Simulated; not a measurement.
# V_Al in SrAl2S4 (Cccm), charge −2, part 2 of 2

Aim: the structure, spin and electronic states of V_Al in SrAl2S4 (Cccm) with charge −2. The model is a cell of 56 host atoms with 1 Al taken out.

Plane-wave PAW DFT, PBEsol; relaxation and single points of a defect supercell at fixed charge in a uniform background.

So far: Set-up; Relaxing the atoms, PBEsol.

### Step 3. Single point on the relaxed structure

Level of this step: plane-wave PAW DFT, PBEsol; single point of a charged defect supercell on the structure relaxed with PBEsol.

The relaxed structure is kept and the sampling changed to a 2×2×2 shifted mesh. This run also reports how far each state near the gap is spread, and the spin density at the nuclei.

The sampling is now a 2×2×2 shifted mesh.

Input file qm2_M1.point/input.yaml:

```yaml
crystal:
  checkpoint: "../qm2_M1.relax.run"
  host: checkpoint
total_charge: -2
basis:
  ecutwfc: 420
  xc_grid: 2
hamiltonian:
  xc: pbesol
kpoints:
  mp_grid: { grid: [2, 2, 2], shift: [0.5, 0.5, 0.5] }
magnetization:
  spin_polarized: true
  initial_magnetization: 1
  spin_locking: { lock_magnetization: hard }
scf:
  occupations: { method: fermi_dirac, width: 0.01 }
  max_iter: 100
output:
  forces: true
  eigenvalues: true
  charged_corrections:
    epsilon: [5.15, 4.65, 4.64]
    static_epsilon: [9.32, 8.46, 7.92]
    defect_position: [0.619155, 0.380845, 0.62021]
  eigenstates: { localisation: true }
  populations: true
  efg: {}
  band_densities: [{ bands: [v1, v1] }, { bands: [c1, c1] }]
  write_density: true
  write_potential: true
  volumetric_format: npy
checkpoint:
  read: "../qm2_M1.relax.run"
  write: "../qm2_M1.point.run"
  compress: false
  write_wavefunctions: false
  write_every: 100000
```

Run with:

```
$ dft run input.yaml --threads 8 --pin off --max-ram 22609MiB --backend cpu --events-out ev --progress --plain --runs-dir out
```

Numbers of over 12 decimals in the logs are rounded to 6 here.

The log of the run:

```text
[...]
crystal.checkpoint: the structure is that of <dir>, a `relax` run, at its step 14: its result, under pbesol at a charge of -2 e; 55 atoms read, 0 with a starting moment; crystal.structure_sha256 for this input is
Sr: output.efg is read without spin–orbit coupling, which moves field gradients at and beside such atoms by some per cent and up to a factor of two; PAW files take it under magnetization.noncollinear and magnetization.spin_orbit
[...]
Crystal: 55 atoms, lattice volume = 1277.713 Å³
Basis set: ecut = 420 eV, 24919 PW (Γ), exchange–correlation on 200×162×160 points (8 copies of the dense FFT grid, shifted against one another)
Bands: 215, of which v1, the nominal top of the filled ones, is band 160 counted from 1 (159 counted from 0)
Symmetry: 1 space group operations
[...]
k-points: 4 of 8 (time reversal used)
[...]
Stability of the state it starts from, as read at its close in the collinear treatment: not read negative (Ritz values of 1 − χ₀K, real part plus size of imaginary part, from 1.0 to 1.2, by its mixing steps under no symmetry); [...]
Starting moments: Σ|m| = 1 μB on 55 of 55 sites; this step starts from the density that it was given
[...]
iter 1 solved again at ethr=2.69e-5 eV; its pass at ethr=3.10e-3 eV (dr2=8.59e-2 eV) is discarded
[...]
SCF iter  10: F=-64188.831576 eV  HF=-64188.831576 eV  |F-HF|=2.21e-9  |Δ(HF+E_count)|=   2.48e-8  Δρ=1.45e-7 (↑1.26e-7 ↓1.45e-7)  dr2=2.31e-9  dr2_m=2.29e-11  M=1.000 μB ∫|m|=1.077 μB  ethr=8.50e-12  ⟨swp⟩=8.1  Hψ=9538  notcnv=0
SCF 1 converged in 10 iterations: F = -64188.831576 eV  dr2 = 2.31e-9
[...]
SCF converged after 10 iterations
[...]
Magnetization: 1.0000 μB (160.0000 up, 159.0000 down)
Absolute magnetization: 1.0758 μB (∫|ρ↑−ρ↓|, with the PAW one-centre terms)
[...]
Per-site moments (μB) at R_I (Å): [(0.000354209, 1.234659), (0.000187666, 1.228245), (-1.3828315920566876e-5, 1.215438), [... 52 left out ...]
Free energy (F): -64188.831576 eV
[...]
Internal energy: -64188.830034 eV  (E = F + TS)
E sigma→0 (E₀):  -64188.830805 eV
Entropy (-TS):   -0.001543 eV (-0.028 meV/atom)
Fermi energy:    5.057148 (↑ 6.549533, ↓ 5.057148) eV
[...]
--- Forces (eV/Å), atoms counted from 1 ---
  atom   1  Sr    -0.00206457    -0.01093094    -0.00448306
  atom   2  Sr     0.00116483     0.00842825    -0.00943534
  [... 1 atom left out ...]
  atom   4  Sr     0.00939832    -0.00888106    -0.00377193
  [... 3 atoms left out ...]
  atom   8  Sr     0.02161620    -0.01238822     0.01512447
  [... 4 atoms left out ...]
  atom  13  Al    -0.03506142    -0.00850594    -0.01886820
  atom  14  Al    -0.00905810     0.01488827     0.00127012
  [... 12 atoms left out ...]
  atom  27  S      0.01801282     0.00780002     0.00768387
  [... 2 atoms left out ...]
  atom  30  S     -0.02965974    -0.03993340     0.00678373
  [... 11 atoms left out ...]
  atom  42  S     -0.01404466     0.00252568    -0.00428559
  [... 4 atoms left out ...]
  atom  47  S      0.01641463    -0.00554210     0.02707548
  [... 3 atoms left out ...]
  atom  51  S      0.02144340    -0.01174513    -0.00080531
  [... 1 atom left out ...]
  atom  53  S     -0.03943118     0.00589498    -0.02657725
  [... 2 atoms left out ...]
  max |Σ_I F_I| component: 7.81e-6 eV/Å
--- PAW observables at the nuclei: V_zz in 10²¹ V/m², potentials from the cell's mean, atoms counted from 1 ---
  [... 6 lines on atoms farther from the defect left out ...]
  atom   4  Sr V_zz =    +3.308908   η = 0.5046   by run symmetry: allowed
            electrostatic potential = -5506.052644 V   contact ρ = 400381.048272 e/Å³   contact ρ_s (e/Å³): all electrons -0.041144, valence -0.040974
  [... 6 lines on atoms farther from the defect left out ...]
  atom   8  Sr V_zz =    +3.184431   η = 0.5049   by run symmetry: allowed
[...]
atom  13  Al V_zz =    +2.000495   η = 0.1403   by run symmetry: allowed
[...]
atom  14  Al V_zz =    +2.182497   η = 0.9071   by run symmetry: allowed
[...]
atom  27  S  V_zz =    +6.453758   η = 0.0957   by run symmetry: allowed
[...]
atom  30  S  V_zz =    +5.019993   η = 0.9413   by run symmetry: allowed
[...]
atom  42  S  V_zz =    -4.982994   η = 0.6859   by run symmetry: allowed
[...]
atom  47  S  V_zz =   +10.044234   η = 0.6668   by run symmetry: allowed
[...]
atom  51  S  V_zz =    -5.062859   η = 0.6658   by run symmetry: allowed
[...]
atom  53  S  V_zz =    +7.492456   η = 0.7217   by run symmetry: allowed
[...]
F Makov-Payne    = n/a  (the rows are of the electrons' constant alone; dft place-levels tells what screens the charge)
[...]
--- Band table (eV; the first three rows and the last of 8) ---
[...]
[... further k-points left out ...]
--- Löwdin populations: 55 sites ---
  site symbol       q [e]    m [muB]
     0     Sr      8.3301     0.0000
     1     Sr      8.3399    -0.0005
  [... 1 atom left out ...]
     3     Sr      8.3427    -0.0006
  [... 3 atoms left out ...]
     7     Sr      8.3427    -0.0006
  [... 4 atoms left out ...]
    12     Al      2.5244    -0.0177
    13     Al      2.5258    -0.0018
  [... 12 atoms left out ...]
    26      S      6.7008     0.0042
  [... 2 atoms left out ...]
    29      S      6.7547     0.1077
  [... 11 atoms left out ...]
    41      S      6.5742     0.0016
  [... 4 atoms left out ...]
    46      S      6.5925     0.4439
  [... 3 atoms left out ...]
    50      S      6.5753     0.0014
  [... 1 atom left out ...]
    52      S      6.6440     0.3531
  [... 2 atoms left out ...]
  spilling = 0.012685 (of n_electrons = 319.000000)
--- Band densities, each state counted as filled ---
  window                                       electrons  max residual (eV)  cut levels
  bands: [v1, v1]                    1.000000 + 1.000000             1.3e-6           0
  bands: [c1, c1]                    1.000000 + 1.000000             4.4e-4           0
```

Run time: 2.8 min. Hardware: 8 threads of Arm Neoverse V2, shared host; peak memory 8.8 GiB.

Under PBEsol at a 2×2×2 shifted mesh the largest force component on this structure is 0.05 eV/Å.

States next to the filling edge at the first k-point, on the run's own zero (eigenstates.tsv). The participation number counts the atoms that a state is spread over, of 55; bands count from 0.

| spin | band | energy (eV) | occupation | participation | largest share on | share |
| --- | --- | --- | --- | --- | --- | --- |
| down | 153 | 4.151 | 1.00 | 19.3 | S27 | 0.11 |
| down | 154 | 4.221 | 1.00 | 8.7 | S27 | 0.30 |
| down | 155 | 4.361 | 1.00 | 3.6 | S30 | 0.52 |
| down | 156 | 4.450 | 1.00 | 11.6 | S25 | 0.20 |
| down | 157 | 4.518 | 1.00 | 7.4 | S27 | 0.31 |
| down | 158 | 4.990 | 1.00 | 3.2 | S30 | 0.53 |
| down | 159 | 5.101 | 0.01 | 3.7 | S53 | 0.37 |
| down | 160 | 8.223 | 0.00 | 38.7 | Sr5 | 0.07 |
| down | 161 | 8.298 | 0.00 | 43.7 | Sr5 | 0.05 |
| down | 162 | 8.328 | 0.00 | 39.9 | Al19 | 0.05 |
| down | 163 | 8.408 | 0.00 | 44.1 | Al10 | 0.06 |
| up | 154 | 4.204 | 1.00 | 9.6 | S27 | 0.27 |
| up | 155 | 4.263 | 1.00 | 7.0 | S30 | 0.34 |
| up | 156 | 4.359 | 1.00 | 11.4 | S27 | 0.17 |
| up | 157 | 4.459 | 1.00 | 12.2 | S27 | 0.21 |
| up | 158 | 4.632 | 1.00 | 5.3 | S53 | 0.36 |
| up | 159 | 4.842 | 1.00 | 2.7 | S30 | 0.60 |
| up | 160 | 8.220 | 0.00 | 38.8 | Sr5 | 0.07 |
| up | 161 | 8.294 | 0.00 | 43.7 | Sr5 | 0.05 |
| up | 162 | 8.324 | 0.00 | 40.0 | Al19 | 0.05 |
| up | 163 | 8.402 | 0.00 | 44.3 | Al10 | 0.06 |
| up | 164 | 8.465 | 0.00 | 41.2 | Sr8 | 0.04 |

Under PBEsol at the first k-point of a 2×2×2 shifted mesh, the highest filled state is spin down, spread over 3 of 55 atoms, and the lowest empty one, 0.11 eV above it, is spin down, spread over 4 of 55 atoms.

Löwdin populations of the atoms near the centre, and their excess over far atoms of the same element, which can also hold differences between inequivalent host sites (the log counts sites from 0):

| atom | distance from the centre (Å) | electrons | excess |
| --- | --- | --- | --- |
| S30 | 2.12 | 6.755 | 0.179 |
| S47 | 2.21 | 6.592 | 0.017 |
| S53 | 2.39 | 6.644 | 0.068 |
| S27 | 2.89 | 6.701 | 0.125 |
| Al13 | 2.90 | 2.524 | 0.053 |
| Al14 | 2.90 | 2.526 | 0.054 |
| Sr4 | 3.57 | 8.343 | 0.013 |
| Sr8 | 3.58 | 8.343 | 0.013 |

The largest moments in the atoms' spheres: S47 0.24, S53 0.19, S30 0.06, S48 0.01, S41 0.01, S35 0.01 μB.

Isotropic hyperfine couplings from the contact spin densities (Fermi contact term with core polarisation, no dipolar part), the largest:

| atom | isotope | distance from the centre (Å) | contact spin density (e/Å³) | A (MHz) |
| --- | --- | --- | --- | --- |
| Al13 | 27Al | 2.90 | -0.126 | -21.8 |
| S47 | 33S | 2.21 | 0.323 | 16.5 |
| Al18 | 27Al | 5.19 | 0.0554 | 9.6 |
| S48 | 33S | 5.65 | 0.172 | 8.8 |
| Al17 | 27Al | 5.20 | 0.0478 | 8.3 |
| S41 | 33S | 5.64 | 0.152 | 7.7 |
| S53 | 33S | 2.39 | 0.148 | 7.5 |
| Al20 | 27Al | 5.95 | 0.0227 | 3.9 |
| Al14 | 27Al | 2.90 | -0.0227 | -3.9 |
| S30 | 33S | 2.12 | 0.0721 | 3.7 |

Spin density in the ab plane at fractional z = 0.620, through the centre, with atoms of Sr and Al and S within 0.45 Å of it.

Ten even steps from '0' (0.00 e/Å³) to '9' (0.14 e/Å³), each cell a mean:
```
00000000000000000000000000000000000000000
00000000000000000000000000000000000000000
00000000000000000000000000000000000000000
00000000000000000000000000000000000000000
00000000000000000000000000000000000000000
00000000000000000000000000000000000000000
00000000000000000000000100000000000000000
00000000000000000000001221000000000000000
00000000000000000000000144210000000000000
00000000000000000000013313320000000000000
00000000000000000000013894000000000000000
00000000000000000000001389500000000000000
00000000000000000000000013420000000000000
00000000000000000000000000110000000000000
00000000000000000000000000000000000000000
00000000000000000000000000000000000000000
00000000000000000000000000000000000000000
00000000000000000000000000000000000000000
00000000000000000000000000000000000000000
00000000000000000000000000000000000000000
00000000000000000000000000000000000000000
00000000000000000000000000000000000000000
00000000000000000000000000000000000000000
00000000000000000000000000000000000000000
```
Columns run along a (14.7 Å), rows up along b (12.0 Å). Atoms in or near the plane, at fractional coordinates: Sr at (0.37, 0.87), Sr at (0.86, 0.37), Al at (0.08, 0.92), Al at (0.13, 0.37), Al at (0.63, 0.87), S at (0.29, 0.70), S at (0.88, 0.12), S at (0.34, 0.16), S at (0.84, 0.66), S at (0.08, 0.09), S at (0.58, 0.58), S at (0.08, 0.58), S at (0.58, 0.08).

Valence density in the ab plane at fractional z = 0.620, through the centre, with atoms of Sr and Al and S within 0.45 Å of it. It is the smooth field of the valence electrons, not physical close to the nuclei.

Ten even steps from '0' (0.0 e/Å³) to '9' (2.5 e/Å³), each cell a mean:
```
00001111000012210000000011221000000000000
00000000000037873000000000110000000000000
00000000000027989510000000000000000000000
00000001100003789940000000000000000000000
00000001222110158741000000000110000000000
00000001244331001221000000001122110000000
00000000134233100000000000000124432000000
01110000013334310000011100000013443200000
01332100001233210000013332000001344320000
01344320000011100000012444210000123321000
00134432000000000000001234421000001110000
00013432100000000000000023331000000000000
00001221100000000000000000111000122100000
00000011000000000000000000000000268741000
00000000000000000000000000000000169896100
00000000000000000000000000000000026989510
00000000111000000000000000000000001478520
00000000122210000000000000000000000012210
00000000013432100000000000000001222100000
01110000002443310000001100000001244321000
02333100000234431000012332100000134332100
01344321000012321000002344310000023443200
01234432000000110000001244431000001233210
00123332100000000000000123431000000011110
```
Columns run along a (14.7 Å), rows up along b (12.0 Å). Atoms in or near the plane, at fractional coordinates: Sr at (0.37, 0.87), Sr at (0.86, 0.37), Al at (0.08, 0.92), Al at (0.13, 0.37), Al at (0.63, 0.87), S at (0.29, 0.70), S at (0.88, 0.12), S at (0.34, 0.16), S at (0.84, 0.66), S at (0.08, 0.09), S at (0.58, 0.58), S at (0.08, 0.58), S at (0.58, 0.08).

Electrostatic potential energy in the ab plane at fractional z = 0.620, through the centre, with atoms of Sr and Al and S within 0.45 Å of it. With pseudopotentials it is smooth inside the atoms' cores, unlike the true potential.

Values in eV, 13 rows by 16 columns, each cell a mean:
```
 -9  -6   2   7  -1 -19  -3   8   4  -6  -2   7  10  10  10   6
  0  -8  -5   8   3 -29 -30  -1   6  -7  -6   1  10  10  10   9
  9   4   3  -2  -3  -3 -24  -9   7   4  -7  -5   7  10  10  10
  9   9   9  -5 -28  -6   5   4   7   9   7   3 -15  -2   9   9
  3  -7   7   9  -9 -12   8   9   2  -8   7   9 -11 -26   5   9
  6 -24 -16   9   9   8  10  11   6 -25 -13   8   7   0   5   9
  6  -2  -7   7  10  10  11  11  11   4  -4   6   1  -1   6   9
  4 -10  -6   6  10  10  10  11  11  11  10   9  -5 -32 -15   6
  7  -3  -7  -3   9  10  10  10  11  11  11  11   6 -21 -33  -4
  8   8   0  -1  -2   7   9  10  10  11  11  10   8   4  -7  -1
  5   5   9   7 -20 -19   7   9   7   6  10  10   0 -20   1   7
  3 -24  -4   9   4 -14   3   9   4 -22  -4   9   7 -20 -20   7
 -1 -10 -15   6   6   5   7   9   7 -10 -20   7  10   7   0   4
```
Columns run along a (14.7 Å; values clipped at the 3rd and 97th percentile), rows up along b (12.0 Å). Atoms in or near the plane, at fractional coordinates: Sr at (0.37, 0.87), Sr at (0.86, 0.37), Al at (0.08, 0.92), Al at (0.13, 0.37), Al at (0.63, 0.87), S at (0.29, 0.70), S at (0.88, 0.12), S at (0.34, 0.16), S at (0.84, 0.66), S at (0.08, 0.09), S at (0.58, 0.58), S at (0.08, 0.58), S at (0.58, 0.08).

From the caveats of place-levels on the PBEsol run of this state at a 2×2×2 shifted mesh, each cut to its opening words:

- charge −2 (1 μB): it parts from the run at its places by a charge that spreads by about 2.8 Å along one vector (1.6 Å or more is wide), by its potential at epsilon [5.15, 4.65, [...]
- charge −2 (1 μB): its displacements don't fall off away from the defect: farther atoms stand 0.038 Å off the host's places

### Step 4. What came out

```yaml
charge: −2
total_moment: 1.00 μB, locked in the input
energy_gained_in_the_first_finished_relaxation_of_this_state_as_set_up: 1.54 eV, from the randomly displaced start
largest_displacement_from_the_ideal_sites: 0.59 Å
atoms_nearest_to_the_centre: S 2.12, S 2.21, S 2.39, S 2.89, Al 2.90, Al 2.90 Å
correction_by_place_levels_image_charge_and_alignment_pbesol: 1.14 eV
highest_filled_state_at_the_first_k_point: spin down, spread over 3 of 55 atoms
lowest_empty_state_at_the_first_k_point: 0.11 eV above it, spin down, spread over 4 of 55 atoms
largest_contact_hyperfine_coupling: -22 MHz (27Al, Al13)
```

At charge −2 the cell relaxes by 1.54 eV from its start (a figure that depends in part on that start) in its first finished relaxation; after the last one (PBEsol) atoms stand up to 0.59 Å from the ideal sites; at the first k-point the highest filled state is spread over 3 of 55 atoms and the lowest empty one lies 0.11 eV above it. place-levels (PBEsol) holds charge −2 at 1 μB, and puts (−1/−2) at 1.31 eV (no change of the lowest state) and (−2/−3) at 1.86 eV above the valence top, with a gap of 3.80 eV. The energy fell by 1.543 eV from the randomly displaced start; against the sites as typed, S27 ends farthest off, by 0.59 Å, once the mean shift is taken out. Against a neutral run at the same places, place-levels reads the difference in charge as wide (2.83 Å where it is widest against the cell, wide from 1.60 Å); the carrier so read can be that of either run. Limits: PBEsol makes the gap too small and tends to spread out bound carriers.

[Logs are printed without paths, hosts, clocks, repeated set-up lines and the standing remarks that a program may print on its own settings, such as how far it seeks lower states.]

[Hosts, paths, dates, database ids (printed as entryN), source tags and the programs' standing remarks are cut or masked in the printed files.]

[A defect's name tells the site on which it was built; relaxed atoms can leave that site.]

[For some hosts the program warned that the k-mesh of the response run may be too coarse for force constants and the static dielectric constant; such warnings are not shown here.]
